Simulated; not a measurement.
# GaSb: band edges against volume, part 2 of 3

How do the gap and the masses of GaSb follow its volume? The cell was relaxed beforehand at this level; its volume lies 0.7 % over that of the starting entry.

DFT r2SCAN, spin-orbit coupling, plane waves, PAW; PAW set soft_1.

So far, gap on the ground-state mesh (eV): step 2 (tighter thresholds) 0.202; step 4 (band edges, V/V0 = 1) 0.202; step 6 (band edges, V/V0 = 0.98) 0.354; step 8 (band edges, V/V0 = 1.02) 0.0543.

The database entry behind the starting cell differs from later determinations by our own check (about 0.4 % long), so it need not match the best structure at ambient conditions.

### Step 10. Band edges, V/V0 = 0.96

Contents of input.yaml:

```yaml
crystal:
  lattice:
    - [0.0, 3.0250513181, 3.0250513181]
    - [3.0250513181, 0.0, 3.0250513181]
    - [3.0250513181, 3.0250513181, 0.0]
  atoms:
    - { symbol: Ga, position: [0.0, 0.0, 0.0] }
    - { symbol: Sb, position: [0.75, 0.75, 0.75] }
kpoints:
  mp_grid: { grid: [8, 8, 8] }
hamiltonian:
  xc: r2scan
  pseudopotentials: { kind: paw_fr, paw: { folder: soft_1 } }
scf:
  occupations: { method: gaussian, width: 0.01 }
  n_extra_bands: 16
output:
  eigenvalues: true
  eigenstates:
    kpoints:
      - [0.0, 0.0, 0.0]
      - [0.0, 0.003851615, 0.003851615]
      - [0.003851615, 0.0, 0.003851615]
      - [0.003851615, 0.003851615, 0.0]
      - [0.002723503, 0.002723503, 0.005447006]
      - [-0.002723503, 0.002723503, 0.0]
      - [0.002723503, 0.005447006, 0.002723503]
      - [-0.002723503, 0.0, 0.002723503]
      [... 151 more points cut here ...]
magnetization:
  noncollinear: true
  spin_orbit: true
checkpoint:
  read: start.run
  write: ck
  compress: false
  write_wavefunctions: false
  write_every: 100000
```

The run is started by

```
> dft run input.yaml --threads 4 --pin off --max-ram 9216MiB --backend cpu --events-out ev --progress --plain --runs-dir out
```

Numbers of over 12 decimals in the logs are rounded to 6 here.

The log of the run:

```text
[...]
Crystal: 2 atoms, lattice volume = 55.364 Å³
Basis set: ecut = 500 eV, 1411 PW (Γ), exchange–correlation on 128×128×128 points (64 copies of the dense FFT grid, shifted against one another)
Bands: 44, of which v1, the nominal top of the filled ones, is band 28 counted from 1 (27 counted from 0)
Symmetry: 24 space group operations + 24 with time reversal
[...]
k-point 0: bands = [... 24 lower, 8.3083, 8.3083, 8.3083, 8.3083, 8.8206, 8.8206, 10.9268, 10.9268, ... 12 higher]
  k-point 1: bands = [... 24 lower, 7.5841, 7.5841, 8.0152, 8.0157, 9.5746, 9.5746, 11.3663, 11.3663, ... 12 higher]
  k-point 2: bands = [... 24 lower, 7.0894, 7.0894, 7.5087, 7.5090, 9.2898, 9.2898, 11.9244, 11.9244, ... 12 higher]
  k-point 28: bands = [... 24 lower, 4.2472, 4.5722, 4.6948, 4.7087, 12.0219, 12.3944, 12.7247, 12.7747, ... 12 higher]
[key lines of the parts left out:]
SCF converged after 3 iterations
Magnetization: |M| = 0.0000 μB,  M = (+0.0000, +0.0000, +0.0000) μB
Free energy (F): -10276.638140 eV
Fermi energy:    8.564487 eV
```

Run time: 55 s. Hardware: 4 threads of AMD EPYC (Zen 3), shared host; peak memory 0.92 GiB; 3.6 min of CPU time.

Principal masses from central differences at 0.008 and 0.03 1/Å; none where several bands meet, where no mass tensor could be fitted or where the gap at the point is too small for a parabola. Band extrema:

| band | point | k1 | k2 | k3 | valleys in the zone | degeneracy | E - E_VBM (eV) | direct gap there (eV) | m1 (m_e) | m2 (m_e) | m3 (m_e) | DOS mass of one valley (m_e) | conductivity mass (m_e) | non-parabolicity (1/eV) |
| --- | --- | --- | --- | --- | --- | --- | --- | --- | --- | --- | --- | --- | --- | --- |
| conduction | Γ | 0 | 0 | 0 | 1 | 2 | 0.5123 | 0.5123 | 0.0329 | 0.0329 | 0.0329 | 0.0329 | 0.0329 | 1.9 |
| conduction | L | 0 | 0.5 | 0 | 4 | 2 | 0.5609 | 1.864 | 0.0902 | 0.0902 | 1.7 | 0.24 | 0.132 | 0.49 |
| valence | Γ | 0 | 0 | 0 | 1 | 4 | 0 | 0.5123 | - | - | - | - | - | - |

The gap is 0.512 eV, +311 meV against the first member of the series.

### Step 11. Cell, V/V0 = 1.04

The cell differs from the one that the last finished run ended in (a 4.278 → 4.394 Å, b 4.278 → 4.394 Å, c 4.278 → 4.394 Å).

input.yaml, the sections that differ from step 10:

```yaml
crystal:
  lattice:
    - [0.0, 3.1068487803, 3.1068487803]
    - [3.1068487803, 0.0, 3.1068487803]
    - [3.1068487803, 3.1068487803, 0.0]
  atoms:
    - { symbol: Ga, position: [0.0, 0.0, 0.0] }
    - { symbol: Sb, position: [0.75, 0.75, 0.75] }
scf:
  occupations: { method: gaussian, width: 0.02 }
output:
  forces: true
  stress: true
  eigenvalues: true
# kpoints, hamiltonian, magnetization: as in step 10
# checkpoint: removed
```

The log of the run:

```text
[...]
Crystal: 2 atoms, lattice volume = 59.978 Å³
Basis set: ecut = 500 eV, 1471 PW (Γ), exchange–correlation on 144×144×144 points (64 copies of the dense FFT grid, shifted against one another)
Bands: 36, of which v1, the nominal top of the filled ones, is band 28 counted from 1 (27 counted from 0)
[...]
k-point 0: bands = [... 24 lower, 7.1631, 7.1631, 7.2512, 7.2512, 7.2512, 7.2512, 9.9038, 9.9038, ... 4 higher]
  k-point 1: bands = [... 24 lower, 6.5633, 6.5633, 6.9956, 6.9962, 8.1968, 8.1968, 10.3015, 10.3015, ... 4 higher]
  k-point 2: bands = [... 24 lower, 6.1304, 6.1304, 6.5420, 6.5423, 8.0207, 8.0207, 10.8282, 10.8282, ... 4 higher]
  k-point 28: bands = [... 24 lower, 3.5760, 3.8987, 4.0090, 4.0277, 10.6676, 11.0425, 11.6329, 11.6711, ... 4 higher]
[key lines of the parts left out:]
SCF converged after 9 iterations
Magnetization: |M| = 0.0000 μB,  M = (+0.0000, +0.0000, +0.0000) μB
Free energy (F): -10276.640846 eV
Fermi energy:    7.251181 eV
P = ⅓ Tr σ = -1.8214 GPa (-18.214 kbar)
```

Wall time 17 s (4 threads); peak memory 0.89 GiB.

The pressure is -1.82 GPa.

The run ends at a pressure of -1.82 GPa.

### Step 12. Cell, V/V0 = 0.94

The cell differs from the one that the last finished run ended in (a 4.394 → 4.248 Å, b 4.394 → 4.248 Å, c 4.394 → 4.248 Å).

input.yaml, the sections that differ from step 11:

```yaml
crystal:
  lattice:
    - [0.0, 3.003896421, 3.003896421]
    - [3.003896421, 0.0, 3.003896421]
    - [3.003896421, 3.003896421, 0.0]
  atoms:
    - { symbol: Ga, position: [0.0, 0.0, 0.0] }
    - { symbol: Sb, position: [0.75, 0.75, 0.75] }
# kpoints, hamiltonian, scf, output, magnetization: as in step 11
```

The log of the run:

```text
[...]
Crystal: 2 atoms, lattice volume = 54.211 Å³
Basis set: ecut = 500 eV, 1363 PW (Γ), exchange–correlation on 128×128×128 points (64 copies of the dense FFT grid, shifted against one another)
Bands: 36, of which v1, the nominal top of the filled ones, is band 28 counted from 1 (27 counted from 0)
[...]
k-point 0: bands = [... 24 lower, 8.6023, 8.6023, 8.6023, 8.6023, 9.2780, 9.2780, 11.2090, 11.2090, ... 4 higher]
  k-point 1: bands = [... 24 lower, 7.8668, 7.8668, 8.2983, 8.2989, 9.9553, 9.9553, 11.6602, 11.6602, ... 4 higher]
  k-point 2: bands = [... 24 lower, 7.3554, 7.3554, 7.7771, 7.7773, 9.6407, 9.6407, 12.2266, 12.2266, ... 4 higher]
  k-point 28: bands = [... 24 lower, 4.4329, 4.7587, 4.8844, 4.8971, 12.3906, 12.7638, 13.0258, 13.0805, ... 4 higher]
[key lines of the parts left out:]
SCF converged after 7 iterations
Magnetization: |M| = 0.0000 μB,  M = (+0.0000, +0.0000, +0.0000) μB
Free energy (F): -10276.615960 eV
Fermi energy:    8.907438 eV
P = ⅓ Tr σ = 3.8000 GPa (38.000 kbar)
```

Run time: 14 s. Hardware: 4 threads; peak memory 0.8 GiB; 50 s of CPU time.

The pressure is 3.80 GPa.

The run ends at a pressure of 3.80 GPa.

### Step 13. Band edges, V/V0 = 0.94

input.yaml, the sections that differ from step 12:

```yaml
scf:
  occupations: { method: gaussian, width: 0.01 }
  n_extra_bands: 16
output:
  eigenvalues: true
  eigenstates:
    kpoints:
      - [0.0, 0.0, 0.0]
      - [0.0, 0.00382468, 0.00382468]
      - [0.00382468, 0.0, 0.00382468]
      - [0.00382468, 0.00382468, 0.0]
      - [0.002704457, 0.002704457, 0.005408914]
      - [-0.002704457, 0.002704457, 0.0]
      - [0.002704457, 0.005408914, 0.002704457]
      - [-0.002704457, 0.0, 0.002704457]
      [... 204 more points cut here ...]
checkpoint:
  read: start.run
  write: ck
  compress: false
  write_wavefunctions: false
  write_every: 100000
# crystal, kpoints, hamiltonian, magnetization: as in step 12
```

The log of the run:

```text
[...]
Crystal: 2 atoms, lattice volume = 54.211 Å³
Basis set: ecut = 500 eV, 1363 PW (Γ), exchange–correlation on 128×128×128 points (64 copies of the dense FFT grid, shifted against one another)
Bands: 44, of which v1, the nominal top of the filled ones, is band 28 counted from 1 (27 counted from 0)
Symmetry: 24 space group operations + 24 with time reversal
[...]
k-point 0: bands = [... 24 lower, 8.6023, 8.6023, 8.6023, 8.6023, 9.2781, 9.2781, 11.2091, 11.2091, ... 12 higher]
  k-point 1: bands = [... 24 lower, 7.8668, 7.8668, 8.2984, 8.2989, 9.9553, 9.9553, 11.6602, 11.6602, ... 12 higher]
  k-point 2: bands = [... 24 lower, 7.3554, 7.3554, 7.7771, 7.7774, 9.6407, 9.6407, 12.2266, 12.2266, ... 12 higher]
  k-point 28: bands = [... 24 lower, 4.4329, 4.7588, 4.8844, 4.8971, 12.3906, 12.7638, 13.0258, 13.0805, ... 12 higher]
[key lines of the parts left out:]
SCF converged after 3 iterations
Magnetization: |M| = 0.0000 μB,  M = (+0.0000, +0.0000, +0.0000) μB
Free energy (F): -10276.615960 eV
Fermi energy:    8.907620 eV
```

The job ended after 70 s (4 threads; peak memory 1 GiB).

Principal masses from central differences at 0.008 and 0.03 1/Å; none where several bands meet, where no mass tensor could be fitted or where the gap at the point is too small for a parabola. Band extrema:

| band | point | k1 | k2 | k3 | valleys in the zone | degeneracy | E - E_VBM (eV) | direct gap there (eV) | m1 (m_e) | m2 (m_e) | m3 (m_e) | DOS mass of one valley (m_e) | conductivity mass (m_e) | non-parabolicity (1/eV) |
| --- | --- | --- | --- | --- | --- | --- | --- | --- | --- | --- | --- | --- | --- | --- |
| conduction | Γ | 0 | 0 | 0 | 1 | 2 | 0.6758 | 0.6758 | 0.0415 | 0.0415 | 0.0415 | 0.0415 | 0.0415 | 1.6 |
| conduction | L | 0 | 0.5 | 0 | 4 | 2 | 0.6108 | 1.952 | 0.0915 | 0.0915 | 1.71 | 0.243 | 0.134 | 0.48 |
| valence | Γ | 0 | 0 | 0 | 1 | 4 | 0 | 0.6758 | - | - | - | - | - | - |
| conduction | Γ-X 0.82 | 0 | 0.4079 | 0.4079 | 6 | 2 | 0.7897 | 3.653 | 0.19 | 0.19 | 1.11 | 0.342 | 0.263 | - |

The gap is 0.611 eV, +409 meV against the first member of the series.

### Step 14. Cell, V/V0 = 1.06

The cell differs from the one that the last finished run ended in (a 4.248 → 4.422 Å, b 4.248 → 4.422 Å, c 4.248 → 4.422 Å).

input.yaml, the sections that differ from step 13:

```yaml
crystal:
  lattice:
    - [0.0, 3.1266381595, 3.1266381595]
    - [3.1266381595, 0.0, 3.1266381595]
    - [3.1266381595, 3.1266381595, 0.0]
  atoms:
    - { symbol: Ga, position: [0.0, 0.0, 0.0] }
    - { symbol: Sb, position: [0.75, 0.75, 0.75] }
scf:
  occupations: { method: gaussian, width: 0.02 }
output:
  forces: true
  stress: true
  eigenvalues: true
# kpoints, hamiltonian, magnetization: as in step 13
# checkpoint: removed
```

The log of the run:

```text
[...]
Crystal: 2 atoms, lattice volume = 61.131 Å³
Basis set: ecut = 500 eV, 1471 PW (Γ), exchange–correlation on 144×144×144 points (64 copies of the dense FFT grid, shifted against one another)
Bands: 36, of which v1, the nominal top of the filled ones, is band 28 counted from 1 (27 counted from 0)
[...]
k-point 0: bands = [... 24 lower, 6.7875, 6.7875, 7.0131, 7.0131, 7.0131, 7.0131, 9.6714, 9.6714, ... 4 higher]
  k-point 1: bands = [... 24 lower, 6.3323, 6.3323, 6.7657, 6.7662, 7.8868, 7.8868, 10.0597, 10.0597, ... 4 higher]
  k-point 2: bands = [... 24 lower, 5.9138, 5.9138, 6.3239, 6.3242, 7.7337, 7.7337, 10.5790, 10.5790, ... 4 higher]
  k-point 28: bands = [... 24 lower, 3.4241, 3.7464, 3.8537, 3.8735, 10.3567, 10.7328, 11.3848, 11.4109, ... 4 higher]
[key lines of the parts left out:]
SCF converged after 9 iterations
Magnetization: |M| = 0.0000 μB,  M = (+0.0000, +0.0000, +0.0000) μB
Free energy (F): -10276.624820 eV
Fermi energy:    7.013090 eV
P = ⅓ Tr σ = -2.6196 GPa (-26.196 kbar)
```

Wall time 16 s (4 threads); peak memory 0.89 GiB.

The pressure is -2.62 GPa.

The run ends at a pressure of -2.62 GPa.

### Step 15. Cell, V/V0 = 0.91

The cell differs from the one that the last finished run ended in (a 4.422 → 4.202 Å, b 4.422 → 4.202 Å, c 4.422 → 4.202 Å).

input.yaml, the sections that differ from step 14:

```yaml
crystal:
  lattice:
    - [0.0, 2.971593956, 2.971593956]
    - [2.971593956, 0.0, 2.971593956]
    - [2.971593956, 2.971593956, 0.0]
  atoms:
    - { symbol: Ga, position: [0.0, 0.0, 0.0] }
    - { symbol: Sb, position: [0.75, 0.75, 0.75] }
# kpoints, hamiltonian, scf, output, magnetization: as in step 14
```

The log of the run:

```text
[...]
Crystal: 2 atoms, lattice volume = 52.481 Å³
Basis set: ecut = 500 eV, 1363 PW (Γ), exchange–correlation on 128×128×128 points (64 copies of the dense FFT grid, shifted against one another)
Bands: 36, of which v1, the nominal top of the filled ones, is band 28 counted from 1 (27 counted from 0)
[...]
k-point 1: bands = [... 24 lower, 8.3145, 8.3145, 8.7473, 8.7479, 10.5546, 10.5546, 12.1247, 12.1247, ... 4 higher]
  k-point 2: bands = [... 24 lower, 7.7769, 7.7769, 8.2026, 8.2028, 10.1953, 10.1953, 12.7040, 12.7040, ... 4 higher]
  k-point 28: bands = [... 24 lower, 4.7268, 5.0541, 5.1844, 5.1952, 12.9682, 13.3443, 13.5015, 13.5658, ... 4 higher]
[key lines of the parts left out:]
SCF converged after 7 iterations
Magnetization: |M| = 0.0000 μB,  M = (+0.0000, +0.0000, +0.0000) μB
Free energy (F): -10276.562078 eV
Fermi energy:    9.413319 eV
P = ⅓ Tr σ = 6.2483 GPa (62.483 kbar)
```

It took 12 s on 4 threads; peak memory 0.79 GiB.

The pressure is 6.25 GPa.

The run ends at a pressure of 6.25 GPa.

### Step 16. Band edges, V/V0 = 0.91

input.yaml, the sections that differ from step 15:

```yaml
scf:
  occupations: { method: gaussian, width: 0.01 }
  n_extra_bands: 16
output:
  eigenvalues: true
  eigenstates:
    kpoints:
      - [0.0, 0.0, 0.0]
      - [0.0, 0.003783551, 0.003783551]
      - [0.003783551, 0.0, 0.003783551]
      - [0.003783551, 0.003783551, 0.0]
      - [0.002675375, 0.002675375, 0.005350749]
      - [-0.002675375, 0.002675375, 0.0]
      - [0.002675375, 0.005350749, 0.002675375]
      - [-0.002675375, 0.0, 0.002675375]
      [... 204 more points cut here ...]
checkpoint:
  read: start.run
  write: ck
  compress: false
  write_wavefunctions: false
  write_every: 100000
# crystal, kpoints, hamiltonian, magnetization: as in step 15
```

The log of the run:

```text
[...]
Crystal: 2 atoms, lattice volume = 52.481 Å³
Basis set: ecut = 500 eV, 1363 PW (Γ), exchange–correlation on 128×128×128 points (64 copies of the dense FFT grid, shifted against one another)
Bands: 44, of which v1, the nominal top of the filled ones, is band 28 counted from 1 (27 counted from 0)
Symmetry: 24 space group operations + 24 with time reversal
[...]
k-point 0: bands = [... 24 lower, 9.0689, 9.0689, 9.0689, 9.0689, 10.0006, 10.0006, 11.6550, 11.6550, ... 12 higher]
  k-point 1: bands = [... 24 lower, 8.3146, 8.3146, 8.7474, 8.7479, 10.5547, 10.5547, 12.1248, 12.1248, ... 12 higher]
  k-point 2: bands = [... 24 lower, 7.7770, 7.7770, 8.2026, 8.2028, 10.1953, 10.1953, 12.7040, 12.7040, ... 12 higher]
  k-point 28: bands = [... 24 lower, 4.7268, 5.0541, 5.1844, 5.1953, 12.9683, 13.3444, 13.5015, 13.5659, ... 12 higher]
[key lines of the parts left out:]
SCF converged after 3 iterations
Magnetization: |M| = 0.0000 μB,  M = (+0.0000, +0.0000, +0.0000) μB
Free energy (F): -10276.562078 eV
Fermi energy:    9.413497 eV
```

Wall time 73 s (4 threads); peak memory 1 GiB; 4.8 min of CPU time.

Principal masses from central differences at 0.008 and 0.03 1/Å; none where several bands meet, where no mass tensor could be fitted or where the gap at the point is too small for a parabola. Band extrema:

| band | point | k1 | k2 | k3 | valleys in the zone | degeneracy | E - E_VBM (eV) | direct gap there (eV) | m1 (m_e) | m2 (m_e) | m3 (m_e) | DOS mass of one valley (m_e) | conductivity mass (m_e) | non-parabolicity (1/eV) |
| --- | --- | --- | --- | --- | --- | --- | --- | --- | --- | --- | --- | --- | --- | --- |
| conduction | Γ | 0 | 0 | 0 | 1 | 2 | 0.9318 | 0.9318 | 0.0542 | 0.0542 | 0.0542 | 0.0542 | 0.0542 | 1.3 |
| conduction | L | 0 | 0.5 | 0 | 4 | 2 | 0.6894 | 2.091 | 0.0935 | 0.0935 | 1.73 | 0.247 | 0.137 | 0.46 |
| valence | Γ | 0 | 0 | 0 | 1 | 4 | 0 | 0.9318 | - | - | - | - | - | - |
| conduction | Γ-X 0.82 | 0 | 0.4081 | 0.4081 | 6 | 2 | 0.735 | 3.725 | 0.187 | 0.187 | 1.06 | 0.334 | 0.258 | - |

The gap is 0.689 eV, +488 meV against the first member of the series.

[end of part 2 of 3]

[Launcher and loader lines and one remark on files are left out of these logs.]

[Logs are printed without paths, hosts, clocks, repeated set-up lines and the standing remarks that a program may print on its own settings, such as how far it seeks lower states.]

[Hosts, paths, dates, database ids (printed as entryN), source tags and the programs' standing remarks are cut or masked in the printed files.]
